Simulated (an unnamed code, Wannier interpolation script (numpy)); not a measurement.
# Strain and the Hall conductivities of ScCd, part 2 of 2

How sensitive is the Hall response of ScCd to the lattice?

unnamed code; PBE, plane waves, spinors with spin–orbit coupling; Wannier interpolation.

So far, spin Hall conductivity: step 4 (sums over the zone) 25; step 7 (interpolation on dense meshes) 27.

## Step 8: Self-consistent run, the unnamed code

Level of this step: PBE plane-wave DFT on spinors with spin-orbit coupling, PAW potentials (unnamed code).

The cell is changed (axial strain +0.080, counted from the unstrained cell), and the chain is run anew.

The cell differs from the one that the last finished run ended in (a 3.454 → 3.393 Å, b 3.454 → 3.393 Å, c 3.454 → 3.808 Å).

input.yaml

```yaml
crystal:
  lattice:
    - [3.39314102, 0.0, 0.0]
    - [0.0, 3.39314102, 0.0]
    - [0.0, 0.0, 3.80835604]
  atoms:
    - { symbol: Sc, position: [0.5, 0.5, 0.5] }
    - { symbol: Cd, position: [0.0, 0.0, 0.0] }
kpoints:
  mp_grid: { grid: [6, 6, 6] }
  band_path:
    path:
      - [0.0, 0.0, 0.0]
      - [0.0, 0.5, 0.0]
      - [0.5, 0.5, 0.0]
      - [0.0, 0.0, 0.0]
      - [0.0, 0.0, 0.5]
      - [0.0, 0.5, 0.5]
    npoints: 15
scf:
  occupations: { method: fermi_dirac, width: 0.05 }
  n_extra_bands: 23
  max_iter: 120
hamiltonian:
  xc: pbe
magnetization:
  noncollinear: true
  spin_orbit: true
output:
  write_bands: true
  eigenvalues: true
checkpoint:
  write: ck
```

Run with:

```sh
$ dft run input.yaml --threads 4 --pin off --max-ram 9216MiB --backend cpu --events-out ev --progress --plain --runs-dir out
```

Numbers of over 12 decimals in the logs are rounded to 6 here.

The log of the run:

```text
[...]
Crystal: 2 atoms, lattice volume = 43.847 Å³
Basis set: ecut = 420 eV, 849 PW (Γ)
Bands: 54, of which v1, the nominal top of the filled ones, is band 31 counted from 1 (30 counted from 0)
Symmetry: 16 space group operations + 16 with time reversal
[...]
k-points: 40 of 216
Projection manifold: j_resolved (fully-relativistic pseudo-atomic orbitals)
[...]
k-point 0: bands = [... 27 lower, 5.2508, 12.6196, 12.6196, 12.6831, 12.6831, 14.8964, 14.8964, 14.9168, ... 19 higher]
  k-point 1: bands = [... 27 lower, 5.5855, 12.0979, 12.0979, 12.6005, 12.6005, 14.5370, 14.5370, 14.5800, ... 19 higher]
  k-point 2: bands = [... 27 lower, 6.5688, 10.3115, 10.3115, 12.5614, 12.5614, 14.0263, 14.0263, 14.0810, ... 19 higher]
  k-point 39: bands = [... 27 lower, 10.9248, 11.1216, 11.1216, 11.2093, 11.2093, 13.9381, 13.9381, 15.3235, ... 19 higher]
[key lines of the parts left out:]
SCF converged after 8 iterations
Magnetization: |M| = 0.0000 μB,  M = (+0.0000, +0.0000, +0.0000) μB
Free energy (F): -10393.591420 eV
Fermi energy:    12.520693 eV
```

Wall time 5 s (4 threads of AMD EPYC 9R14 (Zen 4), shared host); peak memory 0.64 GiB.

Read from the output:

```
Fermi energy : 12.52 eV
```

The run, held to time reversal, converged; its Fermi energy lies at 12.52 eV on this program's zero.

## Step 9: Wannier functions

The Wannier step is made anew for this run.

Trial orbitals: Sc 4s, Sc 4p, Sc 3d, Cd 5s, Cd 5p and Cd 4d (36 spinor functions). The windows are counted from the Fermi energy of the run before: outer to 31.8 eV above it, frozen to 3.0 eV.

input.yaml, the sections that differ from step 8:

```yaml
kpoints:
  mp_grid: { grid: [6, 6, 6] }
checkpoint:
  read: ck
output:
  wannier:
    kmesh: [4, 4, 4]
    projections:
      - { species: Sc, l: s, shell: 4 }
      - { species: Sc, l: p, shell: 4 }
      - { species: Sc, l: d, shell: 3 }
      - { species: Cd, l: s, shell: 5 }
      - { species: Cd, l: p, shell: 5 }
      - { species: Cd, l: d, shell: 4 }
    seedname: w
    disentanglement: { window: [3.35, 44.28], frozen_window: [3.35, 15.52] }
# crystal, scf, hamiltonian, magnetization: as in step 8
```

The log of the run:

```text
[...]
Crystal: 2 atoms, lattice volume = 43.847 Å³
Basis set: ecut = 420 eV, 849 PW (Γ)
Bands: 54, of which v1, the nominal top of the filled ones, is band 31 counted from 1 (30 counted from 0)
Symmetry: 16 space group operations + 16 with time reversal
[...]
k-points: 40 of 216
Projection manifold: j_resolved (fully-relativistic pseudo-atomic orbitals)
[...]
k-point 0: bands = [... 27 lower, 5.2508, 12.6195, 12.6195, 12.6830, 12.6830, 14.8962, 14.8962, 14.9166, ... 19 higher]
  k-point 1: bands = [... 27 lower, 5.5855, 12.0978, 12.0978, 12.6004, 12.6004, 14.5369, 14.5369, 14.5799, ... 19 higher]
  k-point 2: bands = [... 27 lower, 6.5689, 10.3115, 10.3115, 12.5612, 12.5612, 14.0261, 14.0261, 14.0808, ... 19 higher]
  k-point 39: bands = [... 27 lower, 10.9248, 11.1216, 11.1216, 11.2092, 11.2092, 13.9381, 13.9381, 15.3233, ... 19 higher]
[key lines of the parts left out:]
SCF converged after 3 iterations
Magnetization: |M| = 0.0000 μB,  M = (+0.0000, +0.0000, +0.0000) μB
Free energy (F): -10393.591420 eV
Fermi energy:    12.520613 eV
```

Elapsed: 15 s, on 4 threads; peak memory 0.83 GiB; 50 s of CPU time.

The run warns that some states missed the solver's threshold; the test on the path below shows whether that reached the model.

The run wrote the overlaps, projections and energies for the next step.

## Step 10: Sums over the zone

The script again builds its own model from the overlaps and sums it.

berry.in

```
seed = w
model = projections
fermi_energy = 12.52069
temperature = 100
threads = 4
electrons = 15
meshes = 20 20 20  40 40 40  60 60 60
reduce_mesh = true
outer_window = 3.35 43.06
frozen_window = 3.35 15.52
subspace_iterations = 15
spread_steps = 150
start = atomic
l_leaves_out = 2 5  # p shells of the metals
broadening = 0.1
bands_file = bands.tsv
path = 0 0 0  0 0.5 0  0.5 0.5 0  0 0 0  0 0 0.5  0 0.5 0.5
check_window = 1.5
```

Run with:

```sh
$ python berry.py berry.in
```

The log of the run:

```text
Wannier interpolation of Berry-phase quantities

 bands 88, functions 36, k-points 64 (4 4 4), neighbours 6
 states in the outer window: 60 to 70; frozen: 20 to 24
 subspace: Omega_I = 30.5935 A^2 after 15 iterations; least singular value of the projections 1.05e-01; spread descent 39 steps; share on the trial orbitals 0.9893
 total spread 49.9558 A^2
   n      centre (A)                     spread (A^2)
   1    1.6966    1.6966    1.9042     1.8881
   2    1.6966    1.6966    1.9042     1.8881
   3    1.6966    1.6966    1.9042     2.4469
   4    1.6966    1.6966    1.9042     2.4469
   5    1.6966    1.6966    1.9042     2.4043
   6    1.6966    1.6966    1.9042     2.4043
[...]
sums are averaged over 32 operations of the point group (16 with time reversal)
 Fermi level of the model for 15 electrons at 100 K: 12.5697 eV (+49 meV from the typed one)

 bands on the path within 1.5 eV of the Fermi level: miss against the run's own, r.m.s. 28.1 meV, largest 130 meV (856 levels)
 model ready after 6 s

 anomalous Hall conductivity at the Fermi level (S/cm)
   mesh            T = 0: yz          zx          xy    |  T: yz          zx          xy       seconds   points summed
   20   20   20          0.0         0.0         0.0  |         0.0         0.0         0.0       3.7      8000
   40   40   40          0.0         0.0         0.0  |         0.0         0.0         0.0       3.6      8064
   60   60   60          0.0         0.0         0.0  |         0.0         0.0         0.0       8.0     18432
 mesh 20 20 20: spin Hall z:xy x:yz y:zx      38.6      17.2      15.1; orbital    1296.3    1627.7    1795.6; Nernst   0.000   0.000   0.000
 mesh 40 40 40: spin Hall z:xy x:yz y:zx      79.7      35.4      32.6; orbital    1264.0    1612.5    1933.2; Nernst   0.000   0.000   0.000
 mesh 60 60 60: spin Hall z:xy x:yz y:zx      80.5      25.2      21.8; orbital    1267.7    1624.5    1913.4; Nernst   0.000   0.000   0.000
 largest part removed by the averaging on the shifted mesh 20 20 20 (noise of model and mesh): ahc 0, shc 4, ohc 51

 at the Fermi level, T = 100 K: states below 15.002, density of states 1.997 /eV a cell
[...]
plasma energies xx yy zz (eV):    4.285    4.285    4.518
[...]
spin Hall conductivity ((hbar/e) S/cm); rows current, columns field
   x         0.0        0.0        0.0
             0.0        0.0       25.2
             0.0      -21.8        0.0
   y         0.0        0.0      -25.2
             0.0        0.0        0.0
            21.8        0.0        0.0
   z         0.0       80.5        0.0
           -80.5        0.0        0.0
             0.0        0.0        0.0
 orbital (atom-centred) Hall conductivity ((hbar/e) S/cm); rows current, columns field
   x         0.0        0.0        0.0
             0.0        0.0     1624.5
             0.0    -1913.4        0.0
   y         0.0        0.0    -1624.5
             0.0        0.0        0.0
          1913.4        0.0        0.0
   z         0.0     1267.7        0.0
         -1267.7        0.0        0.0
             0.0        0.0        0.0
[...]
done after 22 s
```

The job ended after 22 s (4 threads; peak memory 0.33 GiB).

Counting electrons on the dense mesh moves the Fermi energy by +49 meV from the typed one; the mesh and smearing of the self-consistent run and the miss of the model all enter. All sums of the script use the moved value.

The model follows the run's bands within 1.5 eV of the Fermi energy to 28 meV r.m.s. and 130 meV at worst, inside the 50 and 400 meV that were set as limits.

On the meshes from coarse to fine the spin Hall component z:xy at 100 K reads 39, 80 and 80 (hbar/e) S/cm. The last step changes it by under 1 %.

## Step 11: Trends

```csv
run,spin Hall conductivity ((hbar/e) S/cm),"miss along the path near the Fermi energy, r.m.s. (eV)",core-minutes
unstrained,25,0.0234,2.9
volume strain -0.060,27,0.0230,2.5
axial strain +0.080,80,0.0281,2.8
```

The runs together, line z:xy. Spin Hall conductivity, z:xy against shift of the Fermi energy, zero at the neutral filling; values in (hbar/e) S/cm:

```csv
shift of the Fermi energy (eV),unstrained,volume strain -0.060,axial strain +0.080
-1.50,72.5,6.8,63.7
-1.40,17,-4.7,130
-1.30,-1.4,-17.7,4.2
-1.20,-24.8,-55,-14.4
-1.10,-93,-121,18.5
-1.00,-150,-154,10
-0.90,-153,-127,-25.4
-0.80,-40.4,-4.9,-71.7
-0.65,116,118,-107
-0.55,122,130,-119
-0.45,129,140,-75
-0.35,131,142,30.4
-0.25,135,149,55.8
-0.15,130,144,53.3
-0.05,76.5,81,65.2
0.00,24.9,27.1,80.5
0.05,-23,-21.6,112
0.15,-5.7,-3.3,66.7
0.25,-3.3,-0.1,-4.7
0.35,0.2,5.1,-15.1
0.45,46.2,53.5,-16.4
0.55,-12.7,1.3,-15.4
0.65,-23.9,-15,-17.9
0.80,-68.9,-50.4,-26.6
0.90,-206,-122,-33.8
1.00,-264,-270,-44.5
1.10,-359,-259,-64
1.20,-245,-375,-211
1.30,-89.1,-195,-324
1.40,-77.2,-76.8,-273
1.50,-46.6,-67.4,-54.7
```

The three components z:xy, x:yz and y:zx, in (ħ/e) S/cm:

```csv
run,z:xy,x:yz,y:zx
unstrained,25,25,25
volume strain -0.060,27,27,27
axial strain +0.080,80,25,22
```

## Step 12: Summary of results

```
spin Hall conductivity z:xy, unstrained           : 25 (hbar/e) S/cm, in doubt
spin Hall conductivity z:xy, volume strain -0.060 : 27 (hbar/e) S/cm, in doubt
spin Hall conductivity z:xy, axial strain +0.080  : 80 (hbar/e) S/cm, in doubt
```

In words: The component that moves most, z:xy, spans 25 to 80 (ħ/e) S/cm over the 3 runs whose values stand. Atoms moved with the cell and were not relaxed. In doubt for unstrained: the spin Hall value (on the coarsest mesh the averaging over the point group removed a part that isn't small against it). In doubt for volume strain -0.060: the spin Hall value (on the coarsest mesh the averaging over the point group removed a part that isn't small against it). In doubt for axial strain +0.080: the spin Hall value (not converged in the mesh). Some of the Wannier steps also ran the program's own minimisation, which adds to their cost and isn't used in the sums. Axial strain changes the main axis by the stated share at fixed volume. Only the intrinsic part is computed; wherever there are carriers, scattering adds side-jump and skew parts of either sign. The cell comes from a database of computed structures and need not be a phase that has been made.

[Logs and program files are shortened in this print: banners, set-up blocks, solver, clock and traceback lines can be left out without a mark of their own.]

[Logs are printed without paths, hosts, clocks, repeated set-up lines and the standing remarks that a program may print on its own settings, such as how far it seeks lower states.]

[Hosts, paths, dates, database ids (printed as entryN), source tags and the programs' standing remarks are cut or masked in the printed files.]

[Where a cell is said to come from a database of computed structures, the database is the Materials Project.]

[Lattice constants of own cells that a recipe calls measured were typed without a cited source.]
